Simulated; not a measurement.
Records of electronic-structure calculations.

```
Bands by layer and vacuum level of the (001) face of hcp Sc (6-atom slab)
1.0
     3.30900    0.00000    0.00000
    -1.65450    2.86568    0.00000
     0.00000    0.00000   29.18325
Sc
6
Direct
  0.33333 0.66667 0.71504
  0.66667 0.33333 0.63156
  0.33333 0.66667 0.54517
  0.66667 0.33333 0.45483
  0.33333 0.66667 0.36844
  0.66667 0.33333 0.28496
# method: DFT, PBEsol, plane-wave PAW, default files, scalar-relativistic (and 1 further level or step)
# program: unnamed code
# settings of one run: cutoff 420 eV, 12×12×1 k-mesh, Fermi-Dirac occupations, smearing width 0.05 eV, photon energies (21.2, 60, 150, 1486.7, 8047.8) eV, gaussian fwhm 0.15 eV, lorentzian fwhm at zero 0.05 eV, lorentzian slope 0.05 eV per eV, sample temperature 300 K, light linear, emission gaussian fwhm 0.2 eV, emission angle 75 deg from the normal, DOS method Gaussian, spectral half width 0.08 eV, supercell matrix ([1, 0, 0], [0, 1, 0], [0, 0, 1]), primitive lattice ([3.309, 0.0, 0.0], [-1.6545, 2.865678, 0.0], [0.0, 0.0, 29.18325]) Å, paw
# cost: 3 runs, 40 s in all on 4 threads of Arm Neoverse V2, shared host (the runs of this entry)
# notes: The program’s warnings: xc potential rough in thin density. At 1486.7 eV the valence spectrum has its highest listed peaks within 13 eV at 0.1 eV (Sc 3d), 1.1 eV (Sc 4s), 1.7 eV (Sc 4s), 2.3 eV (Sc 4s) and 3.0 eV (Sc 4s), and the deeper Sc 3p line at 27.9 eV is higher still (without the spin–orbit splitting that a measurement shows).
# work function: 3.52 eV
# Sc 3d centre of the filled part above −10 eV, from the plotted curve, layer 1: -0.74 eV
# Sc 3d centre of the filled part above −10 eV, from the plotted curve, layer 3: -0.83 eV
```

[Logs are printed without paths, hosts, clocks, repeated set-up lines and the standing remarks that a program may print on its own settings, such as how far it seeks lower states.]

[Hosts, paths, dates, database ids (printed as entryN), source tags and the programs' standing remarks are cut or masked in the printed files.]

[Maps of the electrostatic potential energy from the program leave out the sawtooth potential of an applied field or a dipole correction, so their vacuum need not be flat; work functions include it.]
